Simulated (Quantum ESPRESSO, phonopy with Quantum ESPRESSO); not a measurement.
# CaO (Fm-3m): phonons against volume, part 7 of 8

Aim: how the vibrations of CaO shift with volume, and the expansion that follows.

What experiment has found for this phase:
- heat capacity C_P per formula unit 42.2 J/mol/K and bulk modulus 113 GPa near room temperature (given in “High-Throughput Prediction of Finite-Temperature Properties using the Quasi-Harmonic Approximation”, 2016, arXiv:1603.06924)

Quantum ESPRESSO 7.5; DFT LDA, scalar-relativistic, plane waves, GBRV ultrasoft pseudopotentials.

So far. Step 13 (Self-consistent run, V/V0 0.985): The run ends at a pressure of 2.07 GPa. Step 14 (Born charges and dielectric tensor): The Born charges sum to zero within 0.0031 e; the rest is removed before use. Acoustic frequencies in this log differ from zero by the error of the sum rule, which ph.x does not impose.

## 16. Lattice dynamics at this volume, V/V0 0.985

This step: DFT LDA, scalar-relativistic, plane waves, GBRV ultrasoft pseudopotentials (phonopy with Quantum ESPRESSO 4.10.0 / 7.5).

Run time: 65 s. Hardware: 8 threads of Arm Neoverse V1, shared host.

Phonopy, LO-TO term from ph.x's tensors. Phonon branches along the path, in cm⁻¹:

```tsv
point	branch 1	branch 2	branch 3	branch 4	branch 5	branch 6
Γ	0	0	0	303	303	580
halfway	162	162	249	332	332	505
X	205	205	322	327	327	398
halfway	205	232	319	327	340	394
U	204	286	305	326	372	386
jump to K	204	286	305	326	372	386
halfway	164	192	269	308	347	524
Γ	0	0	0	303	303	580
halfway	146	146	248	316	316	553
L	196	196	335	335	390	495
halfway	206	242	330	349	356	442
W	248	282	282	340	370	370
halfway	227	233	314	334	342	390
X	205	205	322	327	327	398
```

The phonon branches as a text plot (rows in cm⁻¹):

```
    568 |****                      *********
    544 |    *                   **         ***
    520 |                       *              *
    496 |     **              **                ****
    471 |       **                                  **
    447 |                   **                        *
    423 |         *                                    *
    399 |          ******* *                     ***    *    ****
    375 |                 ****                  *   **  *****
    350 |              ***    ***              *    ****  ****
    326 |  *******************   ****       **************  *****
    302 |**       *      ***  ************** **         ** ***
    278 |       **       ***    *                       ****
    254 |     **        *   **              *          *  ***
    230 |              *      ** **                  ** **   **
    205 |    *    ************                  ********       **
    181 |       **            ***          *   *
    157 |     **                *****       ***
    133 |  ***                   **      **
    109 |                          **      *
     85 | ***                      ***   **
     60 | *                          *  *
     36 |                               *
     12 |*                            **
         Γ           X  U|K            Γ         L        W     X
```

No mode is imaginary beyond numerical noise along the path. The highest zone-centre mode (no LO–TO term) moved by +3.8 % for a volume change of -1.5 %.

The time given is that of the 2 pw.x runs on displaced cells behind this step, not all of which are shown.

## 17. Self-consistent run, V/V0 1.03

A tight ground state at this cell gives the energy and pressure of this member.

This step: DFT LDA, scalar-relativistic, plane waves, GBRV ultrasoft pseudopotentials (Quantum ESPRESSO 7.5).

System of this step: CaO. The structure is cubic, space group Fm-3m (No. 225). The conventional cell has a = 4.756 Å, b = 4.756 Å, c = 4.756 Å, α = 90.00°, β = 90.00°, γ = 90.00°. Ca has 6 O at 2.38 Å nearest. Nearest to O lie 6 Ca at 2.38 Å. Farther neighbours and most contacts between anions are not listed.

scf.in reads:

```
&control
   calculation = 'scf'
   prefix = 'x'
   outdir = './tmp'
   pseudo_dir = './pseudo'
   tprnfor = .true.
   tstress = .true.
/
&system
   ibrav = 0
   nat = 2
   ntyp = 2
   ecutwfc = 45.0
   ecutrho = 270.0
   occupations = 'fixed'
   nbnd = 10
/
&electrons
   conv_thr = 1.0d-12
   mixing_beta = 0.7
   electron_maxstep = 100
/
ATOMIC_SPECIES
 Ca     40.0780  Ca.upf
 O      15.9990  O.upf
CELL_PARAMETERS angstrom
     0.000000000    2.377863007    2.377863007
     2.377863007    0.000000000    2.377863007
     2.377863007    2.377863007    0.000000000
ATOMIC_POSITIONS crystal
 Ca     0.000000000   0.000000000   0.000000000
 O      0.500000000   0.500000000   0.500000000
K_POINTS automatic
 6 6 6 0 0 0
```

Command:

```bash
> OMP_NUM_THREADS=1 mpirun -n 8 pw.x -nk 8 -in scf.in > scf.out
```

The log of the run:

```text
[banner, memory and clock lines left out]
Program PWSCF v.7.5

     Message from routine setup:
     using ibrav=0 with symmetry is DISCOURAGED, use correct ibrav instead

     G-vector sticks info

     bravais-lattice index     =            0
     lattice parameter (alat)  =       6.3548  a.u.
     unit-cell volume          =     181.4626 (a.u.)^3
     number of atoms/cell      =            2
     number of atomic types    =            2
     number of electrons       =        16.00
[...]
atom    2 type  2   force =    -0.00000000   -0.00000000    0.00000000

     Total force =     0.000000     Total SCF correction =     0.000000

     Computing stress (Cartesian axis) and pressure

          total   stress  (Ry/bohr**3)                   (kbar)     P=      -35.36
  -0.00024041   0.00000000   0.00000000          -35.36        0.00        0.00
   0.00000000  -0.00024041   0.00000000            0.00      -35.36        0.00
   0.00000000   0.00000000  -0.00024041            0.00        0.00      -35.36

     XML data file, charge density, pseudopotentials, collected wavefunctions
[key lines of the parts left out:]
!    total energy              =    -107.51189044 Ry
convergence has been achieved in  15 iterations
```

Wall time 1.9 s (8 MPI ranks).

The run ends at a pressure of -3.54 GPa.

## 18. Zone-centre response

In a polar crystal the Born charges and ε∞ give the long-range dipole term that a finite supercell misses.

ph.in reads:

```
phonons
&inputph
   prefix = 'x'
   outdir = './tmp'
   fildyn = 'x.dyn'
   tr2_ph = 1.0d-18
   epsil = .true.
/
0.000000000 0.000000000 0.000000000
```

scf.in is that of step 17.

Command:

```bash
> OMP_NUM_THREADS=1 mpirun -n 8 ph.x -nk 8 -in ph.in > ph.out
```

The log of the run:

```text
[banner, memory and clock lines left out]
Program PHONON v.7.5

     ./tmp/x.save/

     IMPORTANT: XC functional enforced from input :
     Exchange-correlation= PZ
                           (   1   1   0   0   0   0   0)
     Any further DFT definition will be discarded
     Please, verify this is what you really want

     G-vector sticks info

     Check: negative core charge=   -0.000003
     Reading collected, re-writing distributed wavefunctions in ./tmp/

     Number and degeneracy of irreps per q-point
       N         xq(1)         xq(2)         xq(3)   N irreps
[...]
freq (    1) =      -0.354316 [THz] =     -11.818723 [cm-1]
     freq (    2) =      -0.354316 [THz] =     -11.818723 [cm-1]
     freq (    3) =      -0.354316 [THz] =     -11.818723 [cm-1]
     freq (    4) =       8.087820 [THz] =     269.780640 [cm-1]
     freq (    5) =       8.087820 [THz] =     269.780640 [cm-1]
     freq (    6) =       8.087820 [THz] =     269.780640 [cm-1]
 **************************************************************************

     Mode symmetry, O_h (m-3m)  point group:

     freq (   1-   3) =        -11.8  [cm-1]   --> T_1u G_15  G_4- I
     freq (   4-   6) =        269.8  [cm-1]   --> T_1u G_15  G_4- I
```

Wall time 18 s (8 MPI ranks).

ε∞:

```
3.87 0.00 0.00
0.00 3.87 0.00
0.00 0.00 3.87
```

The Born charges sum to zero within 0.0027 e; the rest is removed before use. Acoustic frequencies in this log differ from zero by the error of the sum rule, which ph.x does not impose.

## 19. Forces on a displaced cell

One atom (for the harmonic constants) or a pair of atoms (for the cubic ones) is moved by a few hundredths of an ångström; the forces on all atoms give a column of force constants. The threshold is tight because the forces are small.

System of this step: CaO. It takes space group Imm2 (No. 44, orthorhombic). Conventional cell: a = 6.726 Å, b = 9.511 Å, c = 6.726 Å, α = 90.00°, β = 90.00°, γ = 90.00°. Ca has 6 O at 2.36 to 2.39 Å nearest. Nearest to Ca lie 6 O at 2.38 Å. Nearest to O lie 6 Ca at 2.38 Å. Farther neighbours and most contacts between anions are not listed.

disp-00001.in reads:

```
&control
   calculation = 'scf'
   prefix = 'x'
   outdir = './tmp'
   pseudo_dir = './pseudo'
   tprnfor = .true.
   disk_io = 'none'
/
&system
   ibrav = 0
   nat = 16
   ntyp = 2
   ecutwfc = 45.0
   ecutrho = 270.0
   occupations = 'fixed'
   nbnd = 66
/
&electrons
   conv_thr = 1.0d-11
   mixing_beta = 0.7
   electron_maxstep = 100
/
ATOMIC_SPECIES
 Ca     40.0780  Ca.upf
 O      15.9990  O.upf
CELL_PARAMETERS angstrom
     0.000000000    4.755726014    4.755726014
     4.755726014    0.000000000    4.755726014
     4.755726014    4.755726014    0.000000000
ATOMIC_POSITIONS crystal
 Ca     0.002973707   0.000000000   0.000000000
 Ca     0.500000000   0.000000000   0.000000000
 Ca     0.000000000   0.500000000   0.000000000
 Ca     0.500000000   0.500000000   0.000000000
 Ca     0.000000000   0.000000000   0.500000000
 Ca     0.500000000   0.000000000   0.500000000
 Ca     0.000000000   0.500000000   0.500000000
 Ca     0.500000000   0.500000000   0.500000000
 O      0.250000000   0.250000000   0.250000000
 O      0.750000000   0.250000000   0.250000000
 O      0.250000000   0.750000000   0.250000000
 O      0.750000000   0.750000000   0.250000000
 O      0.250000000   0.250000000   0.750000000
 O      0.750000000   0.250000000   0.750000000
 O      0.250000000   0.750000000   0.750000000
 O      0.750000000   0.750000000   0.750000000
K_POINTS automatic
 3 3 3 0 0 0
```

Command:

```bash
> OMP_NUM_THREADS=1 mpirun -n 4 pw.x -nk 4 -in disp-00001.in > disp-00001.out
```

The log of the run:

```text
[banner, memory and clock lines left out]
Program PWSCF v.7.5

     Message from routine setup:
     using ibrav=0 with symmetry is DISCOURAGED, use correct ibrav instead

     G-vector sticks info

     bravais-lattice index     =            0
     lattice parameter (alat)  =      12.7096  a.u.
     unit-cell volume          =    1451.7007 (a.u.)^3
     number of atoms/cell      =           16
     number of atomic types    =            2
     number of electrons       =       128.00
[...]
atom    1 type  1   force =    -0.00000000   -0.00483398   -0.00483398
     atom    2 type  1   force =    -0.00000000    0.00217935    0.00217935
     atom    3 type  1   force =     0.00144711   -0.00020609    0.00073170
[...]
atom   15 type  2   force =     0.00000036    0.00034946    0.00034946
     atom   16 type  2   force =     0.00000525   -0.00011461   -0.00011461

     Total force =     0.008370     Total SCF correction =     0.000004
     Message from routine punch:
     Nothing written, as per user request (disk_io='none')
[key lines of the parts left out:]
!    total energy              =    -860.09499475 Ry
convergence has been achieved in  16 iterations
```

Run time: 61 s. Hardware: 4 MPI ranks.

## 20. Lattice dynamics at this volume, V/V0 1.03

This step: DFT LDA, scalar-relativistic, plane waves, GBRV ultrasoft pseudopotentials (phonopy with Quantum ESPRESSO 4.10.0 / 7.5).

It took 67 s on 8 threads.

No mode is imaginary beyond numerical noise along the path. The highest zone-centre mode (no LO–TO term) moved by -7.5 % for a volume change of +3.0 %.

The time given is that of the 2 pw.x runs on displaced cells behind this step, not all of which are shown.

## 21. Self-consistent run, V/V0 0.97

A tight ground state at this cell gives the energy and pressure of this member.

This step: DFT LDA, scalar-relativistic, plane waves, GBRV ultrasoft pseudopotentials (Quantum ESPRESSO 7.5).

System of this step: CaO. It takes space group Fm-3m (No. 225, cubic). Conventional cell: a = 4.662 Å, b = 4.662 Å, c = 4.662 Å, α = 90.00°, β = 90.00°, γ = 90.00°. Ca has 6 O at 2.33 Å nearest. Nearest to O lie 6 Ca at 2.33 Å. Farther neighbours and most contacts between anions are not listed.

scf.in: that of step 18 with these lines changed.

```diff
@@ -26,5 +26,5 @@
 CELL_PARAMETERS angstrom
-     0.000000000    2.377863007    2.377863007
-     2.377863007    0.000000000    2.377863007
-     2.377863007    2.377863007    0.000000000
+     0.000000000    2.330764172    2.330764172
+     2.330764172    0.000000000    2.330764172
+     2.330764172    2.330764172    0.000000000
 ATOMIC_POSITIONS crystal
```

Command:

```bash
> OMP_NUM_THREADS=1 mpirun -n 8 pw.x -nk 8 -in scf.in > scf.out
```

The log of the run:

```text
[banner, memory and clock lines left out]
Program PWSCF v.7.5

     Message from routine setup:
     using ibrav=0 with symmetry is DISCOURAGED, use correct ibrav instead

     G-vector sticks info

     bravais-lattice index     =            0
     lattice parameter (alat)  =       6.2289  a.u.
     unit-cell volume          =     170.8919 (a.u.)^3
     number of atoms/cell      =            2
     number of atomic types    =            2
     number of electrons       =        16.00
[...]
atom    2 type  2   force =     0.00000000    0.00000000   -0.00000000

     Total force =     0.000000     Total SCF correction =     0.000000

     Computing stress (Cartesian axis) and pressure

          total   stress  (Ry/bohr**3)                   (kbar)     P=       42.66
   0.00029000  -0.00000000  -0.00000000           42.66       -0.00       -0.00
  -0.00000000   0.00029000  -0.00000000           -0.00       42.66       -0.00
  -0.00000000  -0.00000000   0.00029000           -0.00       -0.00       42.66

     XML data file, charge density, pseudopotentials, collected wavefunctions
[key lines of the parts left out:]
!    total energy              =    -107.51168685 Ry
convergence has been achieved in  12 iterations
```

It took 1.7 s on 8 MPI ranks.

The run ends at a pressure of 4.27 GPa.

## 22. Zone-centre response

In a polar crystal the Born charges and ε∞ give the long-range dipole term that a finite supercell misses.

ph.in is that of step 18.

scf.in is that of step 21.

Command:

```bash
> OMP_NUM_THREADS=1 mpirun -n 8 ph.x -nk 8 -in ph.in > ph.out
```

The log of the run:

```text
[banner, memory and clock lines left out]
Program PHONON v.7.5

     ./tmp/x.save/

     IMPORTANT: XC functional enforced from input :
     Exchange-correlation= PZ
                           (   1   1   0   0   0   0   0)
     Any further DFT definition will be discarded
     Please, verify this is what you really want

     G-vector sticks info

     Check: negative core charge=   -0.000003
     Reading collected, re-writing distributed wavefunctions in ./tmp/

     Number and degeneracy of irreps per q-point
       N         xq(1)         xq(2)         xq(3)   N irreps
[...]
freq (    1) =      -0.361132 [THz] =     -12.046057 [cm-1]
     freq (    2) =      -0.361132 [THz] =     -12.046057 [cm-1]
     freq (    3) =      -0.361132 [THz] =     -12.046057 [cm-1]
     freq (    4) =       9.417092 [THz] =     314.120371 [cm-1]
     freq (    5) =       9.417092 [THz] =     314.120371 [cm-1]
     freq (    6) =       9.417092 [THz] =     314.120371 [cm-1]
 **************************************************************************

     Mode symmetry, O_h (m-3m)  point group:

     freq (   1-   3) =        -12.0  [cm-1]   --> T_1u G_15  G_4- I
     freq (   4-   6) =        314.1  [cm-1]   --> T_1u G_15  G_4- I
```

The job ended after 17 s (8 MPI ranks; 2.3 min of CPU time).

The Born charges sum to zero within 0.0033 e; the rest is removed before use. Acoustic frequencies in this log differ from zero by the error of the sum rule, which ph.x does not impose.

## 23. Forces on a displaced cell

One atom (for the harmonic constants) or a pair of atoms (for the cubic ones) is moved by a few hundredths of an ångström; the forces on all atoms give a column of force constants. The threshold is tight because the forces are small.

System of this step: CaO. It takes space group Imm2 (No. 44, orthorhombic). Conventional cell: a = 6.592 Å, b = 9.323 Å, c = 6.592 Å, α = 90.00°, β = 90.00°, γ = 90.00°. Nearest to Ca lie 6 O at 2.32 to 2.34 Å. Nearest to Ca lie 6 O at 2.33 Å. Ca has 6 O at 2.33 Å nearest. Nearest to O lie 6 Ca at 2.33 Å. Farther neighbours and most contacts between anions are not listed.

disp-00001.in: that of step 19 with these lines changed.

```diff
@@ -26,7 +26,7 @@
 CELL_PARAMETERS angstrom
-     0.000000000    4.755726014    4.755726014
-     4.755726014    0.000000000    4.755726014
-     4.755726014    4.755726014    0.000000000
+     0.000000000    4.661528345    4.661528345
+     4.661528345    0.000000000    4.661528345
+     4.661528345    4.661528345    0.000000000
 ATOMIC_POSITIONS crystal
- Ca     0.002973707   0.000000000   0.000000000
+ Ca     0.003033798   0.000000000   0.000000000
  Ca     0.500000000   0.000000000   0.000000000
```

Command:

```bash
> OMP_NUM_THREADS=1 mpirun -n 4 pw.x -nk 4 -in disp-00001.in > disp-00001.out
```

The log of the run:

```text
[banner, memory and clock lines left out]
Program PWSCF v.7.5

     Message from routine setup:
     using ibrav=0 with symmetry is DISCOURAGED, use correct ibrav instead

     G-vector sticks info

     bravais-lattice index     =            0
     lattice parameter (alat)  =      12.4578  a.u.
     unit-cell volume          =    1367.1356 (a.u.)^3
     number of atoms/cell      =           16
     number of atomic types    =            2
     number of electrons       =       128.00
[...]
atom    1 type  1   force =     0.00000000   -0.00579568   -0.00579568
     atom    2 type  1   force =    -0.00000000    0.00239258    0.00239258
     atom    3 type  1   force =     0.00156334   -0.00023450    0.00082876
[...]
atom   15 type  2   force =     0.00000268    0.00031424    0.00031424
     atom   16 type  2   force =     0.00000598   -0.00012617   -0.00012617

     Total force =     0.009790     Total SCF correction =     0.000005
     Message from routine punch:
     Nothing written, as per user request (disk_io='none')
[key lines of the parts left out:]
!    total energy              =    -860.09334217 Ry
convergence has been achieved in  16 iterations
```

Wall time 59 s (4 MPI ranks); 3.9 min of CPU time.

## 24. Lattice dynamics at this volume, V/V0 0.97

This step: DFT LDA, scalar-relativistic, plane waves, GBRV ultrasoft pseudopotentials (phonopy with Quantum ESPRESSO 4.10.0 / 7.5).

Run time: 59 s. Hardware: 8 threads.

No mode is imaginary beyond numerical noise along the path. The highest zone-centre mode (no LO–TO term) moved by +7.7 % for a volume change of -3.0 %.

The time given is that of the 2 pw.x runs on displaced cells behind this step, not all of which are shown.

## 25. Ground state at this cell, V/V0 1.05

A tight ground state at this cell gives the energy and pressure of this member.

This step: DFT LDA, scalar-relativistic, plane waves, GBRV ultrasoft pseudopotentials (Quantum ESPRESSO 7.5).

System of this step: CaO. Symmetry: Fm-3m, No. 225, cubic system. The conventional cell has a = 4.786 Å, b = 4.786 Å, c = 4.786 Å, α = 90.00°, β = 90.00°, γ = 90.00°. Nearest to Ca lie 6 O at 2.39 Å. Nearest to O lie 6 Ca at 2.39 Å. Farther neighbours and most contacts between anions are not listed.

scf.in: that of step 22 with these lines changed.

```diff
@@ -26,5 +26,5 @@
 CELL_PARAMETERS angstrom
-     0.000000000    2.330764172    2.330764172
-     2.330764172    0.000000000    2.330764172
-     2.330764172    2.330764172    0.000000000
+     0.000000000    2.393155151    2.393155151
+     2.393155151    0.000000000    2.393155151
+     2.393155151    2.393155151    0.000000000
 ATOMIC_POSITIONS crystal
```

Command:

```bash
> OMP_NUM_THREADS=1 mpirun -n 8 pw.x -nk 8 -in scf.in > scf.out
```

The log of the run:

```text
[banner, memory and clock lines left out]
Program PWSCF v.7.5

     Message from routine setup:
     using ibrav=0 with symmetry is DISCOURAGED, use correct ibrav instead

     G-vector sticks info

     bravais-lattice index     =            0
     lattice parameter (alat)  =       6.3957  a.u.
     unit-cell volume          =     184.9861 (a.u.)^3
     number of atoms/cell      =            2
     number of atomic types    =            2
     number of electrons       =        16.00
[...]
atom    2 type  2   force =     0.00000000    0.00000000    0.00000000

     Total force =     0.000000     Total SCF correction =     0.000000

     Computing stress (Cartesian axis) and pressure

          total   stress  (Ry/bohr**3)                   (kbar)     P=      -56.24
  -0.00038234   0.00000000   0.00000000          -56.24        0.00        0.00
   0.00000000  -0.00038234  -0.00000000            0.00      -56.24       -0.00
   0.00000000  -0.00000000  -0.00038234            0.00       -0.00      -56.24

     XML data file, charge density, pseudopotentials, collected wavefunctions
[key lines of the parts left out:]
!    total energy              =    -107.51081664 Ry
convergence has been achieved in  14 iterations
```

Run time: 1.9 s. Hardware: 8 MPI ranks.

The run ends at a pressure of -5.62 GPa.

[end of part 7 of 8]

[Logs are printed without paths, hosts, clocks, repeated set-up lines and the standing remarks that a program may print on its own settings, such as how far it seeks lower states.]

[Hosts, paths, dates, database ids (printed as entryN), source tags and the programs' standing remarks are cut or masked in the printed files.]

[A step with changed settings may run another functional than the one named; its input shows which.]

[Pressures of single members of a volume series are the stress at the run's cutoff; with an incomplete basis they can lie off −dE/dV of the same runs, and they are not shown converged.]
